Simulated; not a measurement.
# CaO (Lime, Fm-3m): modes against uniaxial strain along [110], part 2 of 3

Wanted: the shifts of the zone-centre modes of CaO (Lime, Fm-3m) with strain.

DFT PBE, scalar-relativistic, plane waves, PAW; PAW set soft_1.

So far: The structure; Bringing the structure to rest.

## 3. Tight relaxation

Phonons need small forces and stress, so the relaxation is finished with tight tolerances on 8×8×8 k points.

input.yaml

```yaml
crystal:
  lattice:
    - [0.0, 2.4151388994, 2.4151388994]
    - [2.4151388994, 0.0, 2.4151388994]
    - [2.4151388994, 2.4151388994, 0.0]
  atoms:
    - { symbol: O, position: [0.5, 0.5, 0.5] }
    - { symbol: Ca, position: [0.0, 0.0, 0.0] }
kpoints:
  mp_grid: { grid: [8, 8, 8] }
hamiltonian:
  xc: pbe
  pseudopotentials: { kind: paw, paw: { folder: soft_1 } }
scf:
  occupations: { method: fixed }
output:
  forces: true
  stress: true
  eigenvalues: true
  write_density: true
  write_potential: true
  elf: true
  volumetric_format: npy
relax:
  adjacent_minimum: "off"
  f_tol: 0.001
  max_steps: 60
  cell: { stress_tol: 0.01 }
```

Launch:

```console
$ dft run input.yaml --threads 4 --pin off --max-ram 10240MiB --backend cpu --events-out ev --progress --plain --runs-dir out
```

Numbers of over 12 decimals in the logs are rounded to 6 here.

Log:

```text
[...]
Crystal: 2 atoms, lattice volume = 28.175 Å³
Basis set: ecut = 420 eV, 537 PW (Γ), exchange–correlation on 48×48×48 points (8 copies of the dense FFT grid, shifted against one another)
Bands: 12, of which v1, the nominal top of the filled ones, is band 8 counted from 1 (7 counted from 0)
Symmetry: 48 space group operations
[...]
k-points: 29 of 512
[...]
k-point 28: bands = [... 4 lower, -7.3591, 6.2804, 6.4805, 6.4805, 13.8102, 13.8102, 15.8194, 16.9710]
--- Relaxed structure (2 steps of the walk, 2 accepted, 1 SCFs on fresh bases) ---
[...]
cell:  # Å, volume = 28.1837 Å³
    - [0, 2.415403, 2.415403]
    - [2.415403, 0, 2.415403]
    - [2.415403, 2.415403, 0]
  atoms:
    - { symbol: O, position: [0.5, 0.5, 0.5] }
    - { symbol: Ca, position: [0, 0, 0] }
[key lines of the parts left out:]
SCF converged after 7 iterations
Free energy (F): -2387.728563 eV
Fermi energy:    7.535919 eV
P = ⅓ Tr σ = -0.0053 GPa (-0.053 kbar)
```

Wall time 0.95 s (4 threads of Arm Neoverse V1, shared host); peak memory 0.27 GiB.

Little changed from the start: no atom moved by 0.005 Å and no cell edge by 0.1 %.

This step gave:

```yaml
pressure: -0.005299 GPa
```

ELF in the ac plane of the conventional cell at fractional y = 0.000, with atoms of O and Ca within 0.2 Å of it. It is the smooth field of the valence electrons, not physical close to the nuclei.

Values, 14 rows by 14 columns, each cell a mean:
```
0.81 0.84 0.60 0.16 0.50 0.79 0.67 0.61 0.78 0.70 0.24 0.35 0.79 0.83
0.82 0.73 0.36 0.10 0.41 0.73 0.79 0.79 0.78 0.60 0.19 0.18 0.60 0.79
0.39 0.26 0.08 0.06 0.22 0.41 0.50 0.51 0.46 0.31 0.10 0.05 0.18 0.35
0.25 0.22 0.15 0.07 0.06 0.10 0.16 0.19 0.13 0.07 0.05 0.10 0.19 0.24
0.71 0.66 0.48 0.15 0.08 0.36 0.60 0.65 0.50 0.20 0.07 0.31 0.60 0.70
0.74 0.79 0.66 0.22 0.26 0.73 0.84 0.84 0.81 0.50 0.13 0.46 0.78 0.78
0.45 0.74 0.71 0.25 0.39 0.82 0.81 0.78 0.84 0.65 0.19 0.51 0.79 0.61
0.61 0.78 0.70 0.24 0.35 0.79 0.83 0.81 0.84 0.60 0.16 0.50 0.79 0.67
0.79 0.78 0.60 0.19 0.18 0.60 0.79 0.82 0.73 0.36 0.10 0.41 0.73 0.79
0.51 0.46 0.31 0.10 0.05 0.18 0.35 0.39 0.26 0.08 0.06 0.22 0.41 0.50
0.19 0.13 0.07 0.05 0.10 0.19 0.24 0.25 0.22 0.15 0.07 0.06 0.10 0.16
0.65 0.50 0.20 0.07 0.31 0.60 0.70 0.71 0.66 0.48 0.15 0.08 0.36 0.60
0.84 0.81 0.50 0.13 0.46 0.78 0.78 0.74 0.79 0.66 0.22 0.26 0.73 0.84
0.78 0.84 0.65 0.19 0.51 0.79 0.61 0.45 0.74 0.71 0.25 0.39 0.82 0.81
```
Columns run along a (4.8 Å), rows up along c (4.8 Å), edges of the conventional cell, whose origin can differ from the input's. Atoms in or near the plane, at fractional coordinates: O at (0.50, 0.00), O at (0.00, 0.50), Ca at (0.00, 0.00), Ca at (0.50, 0.50).

Valence density in the ac plane of the conventional cell at fractional y = 0.000, with atoms of O and Ca within 0.2 Å of it. It is the smooth field of the valence electrons, not physical close to the nuclei.

Values in e/Å³, 14 rows by 14 columns, each cell a mean:
```
5.7 3.6 1.1 0.3 0.4 1.6 4.8 6.0 2.9 0.8 0.3 0.5 2.3 5.0
2.7 1.6 0.5 0.2 0.2 0.7 1.6 2.0 1.1 0.4 0.2 0.2 0.9 2.3
0.6 0.4 0.1 0.1 0.1 0.2 0.4 0.5 0.3 0.2 0.1 0.1 0.2 0.5
0.3 0.2 0.1 0.1 0.1 0.2 0.3 0.3 0.2 0.1 0.1 0.1 0.2 0.3
0.9 0.6 0.2 0.1 0.1 0.5 1.1 1.3 0.7 0.2 0.1 0.2 0.4 0.8
3.6 1.8 0.6 0.2 0.4 1.6 3.6 4.2 2.5 0.7 0.2 0.3 1.1 2.9
7.5 3.6 0.9 0.3 0.6 2.7 5.7 6.4 4.2 1.3 0.3 0.5 2.0 6.0
6.0 2.9 0.8 0.3 0.5 2.3 5.0 5.7 3.6 1.1 0.3 0.4 1.6 4.8
2.0 1.1 0.4 0.2 0.2 0.9 2.3 2.7 1.6 0.5 0.2 0.2 0.7 1.6
0.5 0.3 0.2 0.1 0.1 0.2 0.5 0.6 0.4 0.1 0.1 0.1 0.2 0.4
0.3 0.2 0.1 0.1 0.1 0.2 0.3 0.3 0.2 0.1 0.1 0.1 0.2 0.3
1.3 0.7 0.2 0.1 0.2 0.4 0.8 0.9 0.6 0.2 0.1 0.1 0.5 1.1
4.2 2.5 0.7 0.2 0.3 1.1 2.9 3.6 1.8 0.6 0.2 0.4 1.6 3.6
6.4 4.2 1.3 0.3 0.5 2.0 6.0 7.5 3.6 0.9 0.3 0.6 2.7 5.7
```
Columns run along a (4.8 Å), rows up along c (4.8 Å), edges of the conventional cell, whose origin can differ from the input's. Atoms in or near the plane, at fractional coordinates: O at (0.50, 0.00), O at (0.00, 0.50), Ca at (0.00, 0.00), Ca at (0.50, 0.50).

Electrostatic potential energy in the ac plane of the conventional cell at fractional y = 0.000, with atoms of O and Ca within 0.2 Å of it. With pseudopotentials it is smooth inside the atoms' cores, unlike the true potential.

Ten even steps from '_' (-56 eV) to '@' (11 eV), each cell a mean:
```
__::**@@@@##==--++@@@@%%==__
--++%%@@@@@@##**%%@@@@%%##==
%%%%@@@@@@@@@@@@@@@@@@@@%%%%
@@@@@@@@@@@@@@@@@@@@@@@@@@@@
%%@@@@@@@@%%****##%%@@@@@@@@
==##@@@@%%++::..==##@@@@%%++
::==%%@@%%--____..**@@@@**--
--++@@@@%%==____::**@@@@##==
**%%@@@@%%##==--++%%@@@@@@##
@@@@@@@@@@%%%%%%%%@@@@@@@@@@
@@@@@@@@@@@@@@@@@@@@@@@@@@@@
**##%%@@@@@@@@%%@@@@@@@@%%**
..==##@@@@%%++==##@@@@%%++::
__..**@@@@**--::==%%@@%%--__
```
Columns run along a (4.8 Å; values clipped at the 3rd and 97th percentile), rows up along c (4.8 Å), edges of the conventional cell, whose origin can differ from the input's. Atoms in or near the plane, at fractional coordinates: O at (0.50, 0.00), O at (0.00, 0.50), Ca at (0.00, 0.00), Ca at (0.50, 0.50).

The forces vanish by symmetry and the pressure is -0.005 GPa, within the tolerances set. The cell now holds 14.09 Å³/atom.

## 4. Zone-centre response at rest

The modes at rest are the reference of the series, and the response to a field gives the dielectric tensor and the Born charges.

input.yaml, the sections that differ from step 3:

```yaml
crystal:
  lattice:
    - [0.0, 2.4154025233, 2.4154025233]
    - [2.4154025233, 0.0, 2.4154025233]
    - [2.4154025233, 2.4154025233, 0.0]
  atoms:
    - { symbol: O, position: [0.5, 0.5, 0.5] }
    - { symbol: Ca, position: [0.0, 0.0, 0.0] }
output:
  eigenvalues: true
phonons:
  method: dfpt
  dielectric: true
  rigid_motions: translations
# kpoints, hamiltonian, scf: as in step 3
# relax: removed
```

Log:

```text
[...]
Crystal: 2 atoms, lattice volume = 28.184 Å³
Basis set: ecut = 420 eV, 537 PW (Γ), exchange–correlation on 48×48×48 points (8 copies of the dense FFT grid, shifted against one another)
Bands: 12, of which v1, the nominal top of the filled ones, is band 8 counted from 1 (7 counted from 0)
Symmetry: 48 space group operations
k-points: 59 of 512 (irreducible under 8 space group operations, time reversal used)
[...]
SCF iter   1: F=—  HF=-2388.341670 eV  |F-HF|=—  |Δ(HF+E_count)|=         —  Δρ=1.03e-1  dr2=2.74e0  ethr=3.10e-3  ⟨swp⟩=4.3  Hψ=4154  notcnv=0  defer=4
[...]
SCF iter   8: F=-2387.728563 eV  HF=-2387.728563 eV  |F-HF|=3.87e-11  |Δ(HF+E_count)|=   5.14e-9  Δρ=5.72e-7  dr2=7.63e-11  ethr=1.00e-12  ⟨swp⟩=6.7  Hψ=5143  notcnv=0
SCF 1 converged in 8 iterations: F = -2387.728563 eV  dr2 = 7.63e-11
[...]
DFPT response loops at Γ: preconditioner auto → none (the input reference at scf.mixing.eps_inf says where Resta's filter doesn't serve); β = 0.50; Broyden in place of MSR1
── the response to a field inside a basis, on 8×8×8 k-points: an SCF that follows is theirs, and a resumed run solves both again ──
Bands: 9, of which v1, the nominal top of the filled ones, is band 8 counted from 1 (7 counted from 0)
k-points: 60 of 512 (irreducible under 12 space group operations)
[...]
Eigensolver: Dense (60 Hₖ)
SCF iter   1: F=—  HF=-2387.728537 eV  |F-HF|=—  |Δ(HF+E_count)|=         —  Δρ=3.19e-4  dr2=4.60e-6  ethr=1.00e-1
[...]
SCF iter   4: F=-2387.728542 eV  HF=-2387.728542 eV  |F-HF|=7.58e-9  |Δ(HF+E_count)|=   9.87e-8  Δρ=8.65e-6  dr2=6.20e-9  ethr=8.14e-9
SCF 1 converged in 4 iterations: F = -2387.728542 eV  dr2 = 6.20e-9
[...]
SCF converged after 8 iterations
Free energy (F): -2387.728563 eV
[...]
Internal energy: -2387.728563 eV  (E = F + TS)
E sigma→0 (E₀):  -2387.728563 eV
Fermi energy:    7.535910 eV
[...]
--- Band table (eV; the first three rows and the last of 59) ---
  k-point 0: bands = [... 4 lower, -7.9512, 7.5359, 7.5359, 7.5359, 12.1433, 13.7349, 13.7349, 13.7349]
  k-point 1: bands = [... 4 lower, -7.7471, 7.0088, 7.3328, 7.3328, 12.8230, 13.6929, 13.9925, 13.9925]
  k-point 2: bands = [... 4 lower, -7.3260, 6.0262, 6.8965, 6.8965, 13.7504, 14.2749, 14.6679, 14.6679]
  k-point 58: bands = [... 4 lower, -7.3591, 6.2804, 6.4804, 6.4804, 13.8102, 13.8102, 15.8194, 16.9710]
--- Phonons (Γ-DFPT): 2 representative perturbations + reference, on 59 of 512 k-points (Σ response iterations 7) ---
  k mesh reduced under 8 symmetry operations, with k and −k counted as one. Each operation leaves every solved perturbation unchanged. A smaller set is not considered because the run solves the response to a homogeneous field
  ASR residual: 4.781e-4 → 0.000e0 eV/Å²; symmetrization residual: 1.171e-7 eV/Å²
  ASR residual per site (eV/Å²): 4.78e-4 4.25e-5
  Γ frequencies (cm⁻¹): 0.00 0.00 0.00 255.10 255.10 255.10
  ε∞ (high-frequency dielectric tensor):
        3.787026     0.000000     0.000000
        0.000000     3.787026     0.000000
        0.000000     0.000000     3.787026
  ε⁰ (static dielectric tensor: ions relaxed, cell fixed):
       16.764046     0.000000     0.000000
        0.000000    16.764046    -0.000000
        0.000000    -0.000000    16.764046
  ε⁰ − ε∞ (ionic part):
       12.977020     0.000000     0.000000
        0.000000    12.977020    -0.000000
        0.000000    -0.000000    12.977020
  softest optical mode at Γ: 255.10 cm⁻¹; the repairs (sum rule, projections) moved no ω² at Γ by more than (2.85 cm⁻¹)²
  Born effective charges Z* (e; rows j = field, columns β = displacement):
    site 0:
        -2.35175    0.00000   -0.00000
        -0.00000   -2.35175    0.00000
        -0.00000    0.00000   -2.35175
    site 1:
         2.35175   -0.00000    0.00000
         0.00000    2.35175   -0.00000
         0.00000   -0.00000    2.35175
  Z* charge neutrality: 8.574e-4 e pre-enforcement
  solved inside a basis spanned on kpoints, on 8×8×8 k-points, its susceptibility summed on 12×12×12: ε∞ is read to err by 8.9e-3, Z* by 1.1e-2 e (field_mesh: kpoints solves on kpoints); Z* is corrected for what the basis lacks
  optical modes at Γ without the LO–TO term, one row a degenerate level:
      ω (cm⁻¹)  modes    IR ((D/Å)²/amu)
        255.10      3            33.4775
  optical modes at Γ + LO–TO along q̂ = [1.0000, 0.0000, 0.0000]:
      ω (cm⁻¹)  modes    IR ((D/Å)²/amu)
        255.10      2            22.3183
        536.72      1            11.1592
  optical modes at Γ + LO–TO along q̂ = [0.0000, 1.0000, 0.0000]:
      ω (cm⁻¹)  modes    IR ((D/Å)²/amu)
        255.10      2            22.3183
        536.72      1            11.1592
  optical modes at Γ + LO–TO along q̂ = [0.0000, 0.0000, 1.0000]:
      ω (cm⁻¹)  modes    IR ((D/Å)²/amu)
        255.10      2            22.3183
        536.72      1            11.1592
```

Elapsed: 7.4 s, on 4 threads; peak memory 0.38 GiB.

In the SCF lines HF is the Harris–Foulkes energy and dr2 the Hartree energy of the density residual, in eV; the loop may stop once dr2 is under the threshold and the program's other checks hold. Hψ counts applications of the Hamiltonian.

Numbers from this step:

| Property | Result |
| --- | --- |
| sum-rule residual before enforcement | 4.78e-4 eV/Å² |
| miss of the charge sum rule | 8.57e-4 e |
| estimated error of the dielectric tensor | 0.008904 |
| estimated error of the Born charges | 0.01104 e |
| point group | m-3m |
| highest optical mode at the zone centre (no LO-TO term) | 255.1 cm⁻¹ |
| lowest optical zone-centre mode | 255.1 cm⁻¹ |
| mean high-frequency dielectric constant | 3.787 |
| largest Born charge (third of the trace) | -2.352 e |
| mean static dielectric constant | 16.76 |
| top of the zone-centre spectrum with the field | 536.7 cm⁻¹ |

Without the LO-TO term. Patterns of degenerate modes are one choice out of their space. Modes at Γ, with each element's share of the kinetic energy:

| mode | frequency (cm⁻¹) | symmetry | O % | Ca % |
| --- | --- | --- | --- | --- |
| 1 | 0.0 | acoustic | 29 | 71 |
| 2 | 0.0 | acoustic | 29 | 71 |
| 3 | 0.0 | acoustic | 29 | 71 |
| 4 | 255.1 | T1u | 71 | 29 |
| 5 | 255.1 | T1u | 71 | 29 |
| 6 | 255.1 | T1u | 71 | 29 |

Displacements in mode 5 (255.1 cm⁻¹), the largest set to 1:
```
O1   0.00  0.14  1.00
Ca2  0.00 -0.05 -0.40
```

Optical modes at the zone centre, without and with the macroscopic field of the longitudinal modes; each column is sorted by frequency, so a row need not hold one and the same mode. Modes with and without the field, by row:

| rank among optical modes | no field (cm⁻¹) | q along (1, 0, 0) (cm⁻¹) |
| --- | --- | --- |
| 1 | 255.1 | 255.1 |
| 2 | 255.1 | 255.1 |
| 3 | 255.1 | 536.7 |

Born charge (rows field, columns displacement) (e), principal values of the symmetric part by kind of site:

| atom | atoms with these values | low | middle | high | mean |
| --- | --- | --- | --- | --- | --- |
| O1 | 1 | -2.35 | -2.35 | -2.35 | -2.35 |
| Ca2 | 1 | 2.35 | 2.35 | 2.35 | 2.35 |

In full for Ca2:

```
2.35 0.00 0.00
0.00 2.35 0.00
0.00 0.00 2.35
```

High-frequency dielectric tensor:

```
3.79 0.00 0.00
0.00 3.79 0.00
0.00 0.00 3.79
```

Static dielectric tensor (ions relaxed, fixed cell):

```
16.76  0.00  0.00
 0.00 16.76  0.00
 0.00  0.00 16.76
```

Transverse modes. Lines of the infrared spectrum (strongest = 100):

| position (cm⁻¹) | label | relative intensity |
| --- | --- | --- |
| 255 | T1u | 100 |

Before it was imposed, the acoustic sum rule was missed by 4.8e-4 eV/Å² and the charge sum rule by 8.6e-4 e. Small misses are needed for a sound result but don't prove that mesh and cutoff are converged. The lowest optical mode is real, 255 cm⁻¹.

## 5. A member of the series: uniaxial strain of +4 % along [110]

The cell takes a uniaxial strain of +4 % along [110]. The strained length and the angles are held, while the rest of the cell and the atoms relax.

input.yaml, the sections that differ from step 4:

```yaml
crystal:
  lattice:
    - [0.0543833159, 2.4576353082, 2.3977825795]
    - [2.4576353082, 0.0543833159, 2.3977825795]
    - [2.5120186241, 2.5120186241, 0.0]
  atoms:
    - { symbol: O, position: [0.5, 0.5, 0.5] }
    - { symbol: Ca, position: [0.0, 0.0, 0.0] }
  conventional_axes: [[0, 0, 1], [1, -1, 0], [1, 1, -1]]
output:
  forces: true
  stress: true
  eigenvalues: true
relax:
  adjacent_minimum: "off"
  f_tol: 0.001
  max_steps: 60
  cell: { stress_tol: 0.01, fix: [a, angles] }
# kpoints, hamiltonian, scf: as in step 4
# phonons: removed
```

Log:

```text
[...]
Crystal: 2 atoms, lattice volume = 28.951 Å³
Basis set: ecut = 420 eV, 557 PW (Γ), exchange–correlation on 48×48×48 points (8 copies of the dense FFT grid, shifted against one another)
Bands: 12, of which v1, the nominal top of the filled ones, is band 8 counted from 1 (7 counted from 0)
Symmetry: 8 space group operations
[...]
k-points: 95 of 512
[...]
k-point 94: bands = [... 4 lower, -7.9159, 6.0744, 6.7680, 6.9806, 10.8898, 15.0871, 15.9698, 16.5413]
--- Relaxed structure (5 steps of the walk, 5 accepted, 2 SCFs on fresh bases) ---
[...]
cell:  # Å, volume = 28.8388 Å³
    - [0.055936, 2.456082, 2.391587]
    - [2.456082, 0.055936, 2.391587]
    - [2.5120186241, 2.5120186241, 0.0]
  atoms:
    - { symbol: O, position: [0.5, 0.5, 0.500000] }
    - { symbol: Ca, position: [0, 0, 0] }
[key lines of the parts left out:]
SCF converged after 7 iterations
Free energy (F): -2387.704918 eV
Fermi energy:    7.355033 eV
P = ⅓ Tr σ = -2.1943 GPa (-21.943 kbar)
```

Wall time 4.3 s (4 threads); peak memory 0.31 GiB.

Relaxation path:

| step | energy less that of the first step (eV) | largest force component (eV/Å) | pressure (GPa) | volume (Å³) |
| --- | --- | --- | --- | --- |
| 1 | 0.0000 | 0.0000 | -2.58 | 28.95 |
| 2 | -0.0003 | 0.0000 | -2.11 | 28.81 |
| 3 | -0.0003 | 0.0000 | -2.20 | 28.84 |
| 4 | -0.0003 | 0.0000 | -2.19 | 28.84 |
| 5* | -0.0002 | 0.0000 | -2.20 | 28.84 |
| 6 | -0.0002 | 0.0000 | -2.19 | 28.84 |
| 7* | -0.0002 | 0.0000 | -2.19 | 28.84 |

Relaxation steps marked * repeat the geometry before them on a plane-wave basis chosen anew for their cell, so energy and pressure can jump there.

The run keeps the 8 symmetry operations that it works with, so distortions that break them were not tested.

| conventional cell, symmetrised | before | after | change |
| --- | --- | --- | --- |
| a (Å) | 3.399 | 3.394 | -0.1 % |
| b (Å) | 3.553 | 3.553 | -0.0 % |
| c (Å) | 4.796 | 4.783 | -0.3 % |
| volume (Å³/atom) | 14.48 | 14.42 | -0.4 % |

The relaxed structure:

```
O Ca
1.0
     0.05594    2.45608    2.39159
     2.45608    0.05594    2.39159
     2.51202    2.51202    0.00000
O Ca
1 1
Direct
  0.50000 0.50000 0.50000
  0.00000 0.00000 0.00000
```

Numbers from this step:

```
pressure          : -2.194 GPa
gap on the k-mesh : 3.535 eV
volume per atom   : 14.42 Å³
```

The forces vanish by symmetry.

The cell shrank by 0.4 % in volume.

## 6. Modes of this member: uniaxial strain of +4 % along [110]

The zone-centre modes follow for uniaxial strain of +4 % along [110].

input.yaml, the sections that differ from step 5:

```yaml
crystal:
  lattice:
    - [0.0559361966, 2.4560824275, 2.3915865175]
    - [2.4560824275, 0.0559361966, 2.3915865175]
    - [2.5120186241, 2.5120186241, 0.0]
  atoms:
    - { symbol: O, position: [0.5, 0.5, 0.5] }
    - { symbol: Ca, position: [0.0, 0.0, 0.0] }
output:
  eigenvalues: true
phonons:
  method: dfpt
# kpoints, hamiltonian, scf: as in step 5
# relax: removed
```

Log:

```text
zone centre: on kpoints.mp_grid the ground state, and the responses unless they are solved on pairs of k-points, stand on 150 of the mesh's 512 k-points, reduced under 4 symmetry operations, with k and −k counted as one. Each operation leaves every solved displacement unchanged or reverses it
[...]
Crystal: 2 atoms, lattice volume = 28.839 Å³
Basis set: ecut = 420 eV, 555 PW (Γ), exchange–correlation on 48×48×48 points (8 copies of the dense FFT grid, shifted against one another)
Bands: 12, of which v1, the nominal top of the filled ones, is band 8 counted from 1 (7 counted from 0)
Symmetry: 8 space group operations
k-points: 150 of 512 (irreducible under 4 space group operations)
[...]
SCF iter   1: F=—  HF=-2388.342706 eV  |F-HF|=—  |Δ(HF+E_count)|=         —  Δρ=1.04e-1  dr2=2.88e0  ethr=3.10e-3  ⟨swp⟩=4.3  Hψ=10597  notcnv=0  defer=15
[...]
SCF iter   9: F=-2387.704918 eV  HF=-2387.704918 eV  |F-HF|=6.37e-12  |Δ(HF+E_count)|=  5.55e-11  Δρ=1.74e-7  dr2=8.88e-12  ethr=1.00e-12  ⟨swp⟩=8.2  Hψ=11777  notcnv=0
SCF 1 converged in 9 iterations: F = -2387.704918 eV  dr2 = 8.88e-12
[...]
SCF converged after 9 iterations
Free energy (F): -2387.704918 eV
[...]
Internal energy: -2387.704918 eV  (E = F + TS)
E sigma→0 (E₀):  -2387.704918 eV
Fermi energy:    7.355031 eV
[...]
--- Band table (eV; the first three rows and the last of 150) ---
  k-point 0: bands = [... 4 lower, -8.1515, 7.2079, 7.3291, 7.3550, 11.6735, 13.1657, 13.5459, 13.5893]
  k-point 1: bands = [... 4 lower, -7.9670, 6.7287, 7.0973, 7.1772, 12.3326, 13.2492, 13.6881, 13.8333]
  k-point 2: bands = [... 4 lower, -7.5775, 5.7805, 6.6714, 6.7930, 13.4223, 13.6719, 14.2877, 14.4684]
  k-point 149: bands = [... 4 lower, -7.9159, 6.0744, 6.7680, 6.9806, 10.8898, 15.0871, 15.9698, 16.5413]
[...]
ASR residual: 1.263e-4 → 0.000e0 eV/Å²; symmetrization residual: 9.611e-7 eV/Å²
  ASR residual per site (eV/Å²): 1.26e-4 6.12e-5
  Γ frequencies (cm⁻¹): 0.00 0.00 0.00 213.28 214.22 281.54
  non-analytic LO–TO correction: not included (Born effective charges unavailable; polar crystals: no LO–TO splitting at Γ)
```

It took 5.6 s on 4 threads; peak memory 0.42 GiB; 21 s of CPU time.

Numbers from this step:

```yaml
sum_rule_residual_before_enforcement: 1.26e-4 eV/Å²
point_group: mmm
highest_optical_mode_at_the_zone_centre_no_lo_to_term: 281.5 cm⁻¹
lowest_optical_zone_centre_mode: 213.3 cm⁻¹
```

Without the LO-TO term. Patterns of degenerate modes are one choice out of their space. Modes at Γ, with each element's share of the kinetic energy:

| mode | frequency (cm⁻¹) | symmetry | O % | Ca % |
| --- | --- | --- | --- | --- |
| 1 | 0.0 | acoustic | 29 | 71 |
| 2 | 0.0 | acoustic | 29 | 71 |
| 3 | 0.0 | acoustic | 29 | 71 |
| 4 | 213.3 | B2u | 71 | 29 |
| 5 | 214.2 | B3u | 71 | 29 |
| 6 | 281.5 | B1u | 71 | 29 |

Displacements in mode 4 (213.3 cm⁻¹), the largest set to 1:
```
O1   1.00  1.00  0.00
Ca2 -0.40 -0.40  0.00
```

Displacements in mode 5 (214.2 cm⁻¹), the largest set to 1:
```
O1  -1.00  1.00  0.00
Ca2  0.40 -0.40  0.00
```

Without the LO-TO term the lowest optical mode is real, 213 cm⁻¹, and the highest lies at 281.5 cm⁻¹.

Between step 4 and this run (strain 4 %) the value for the highest optical mode at the zone centre (no LO-TO term) moves from 255 cm⁻¹ to 282 cm⁻¹ (+10 %).

[end of part 2 of 3]

[Logs are printed without paths, hosts, clocks, repeated set-up lines and the standing remarks that a program may print on its own settings, such as how far it seeks lower states.]

[Hosts, paths, dates, database ids (printed as entryN), source tags and the programs' standing remarks are cut or masked in the printed files.]
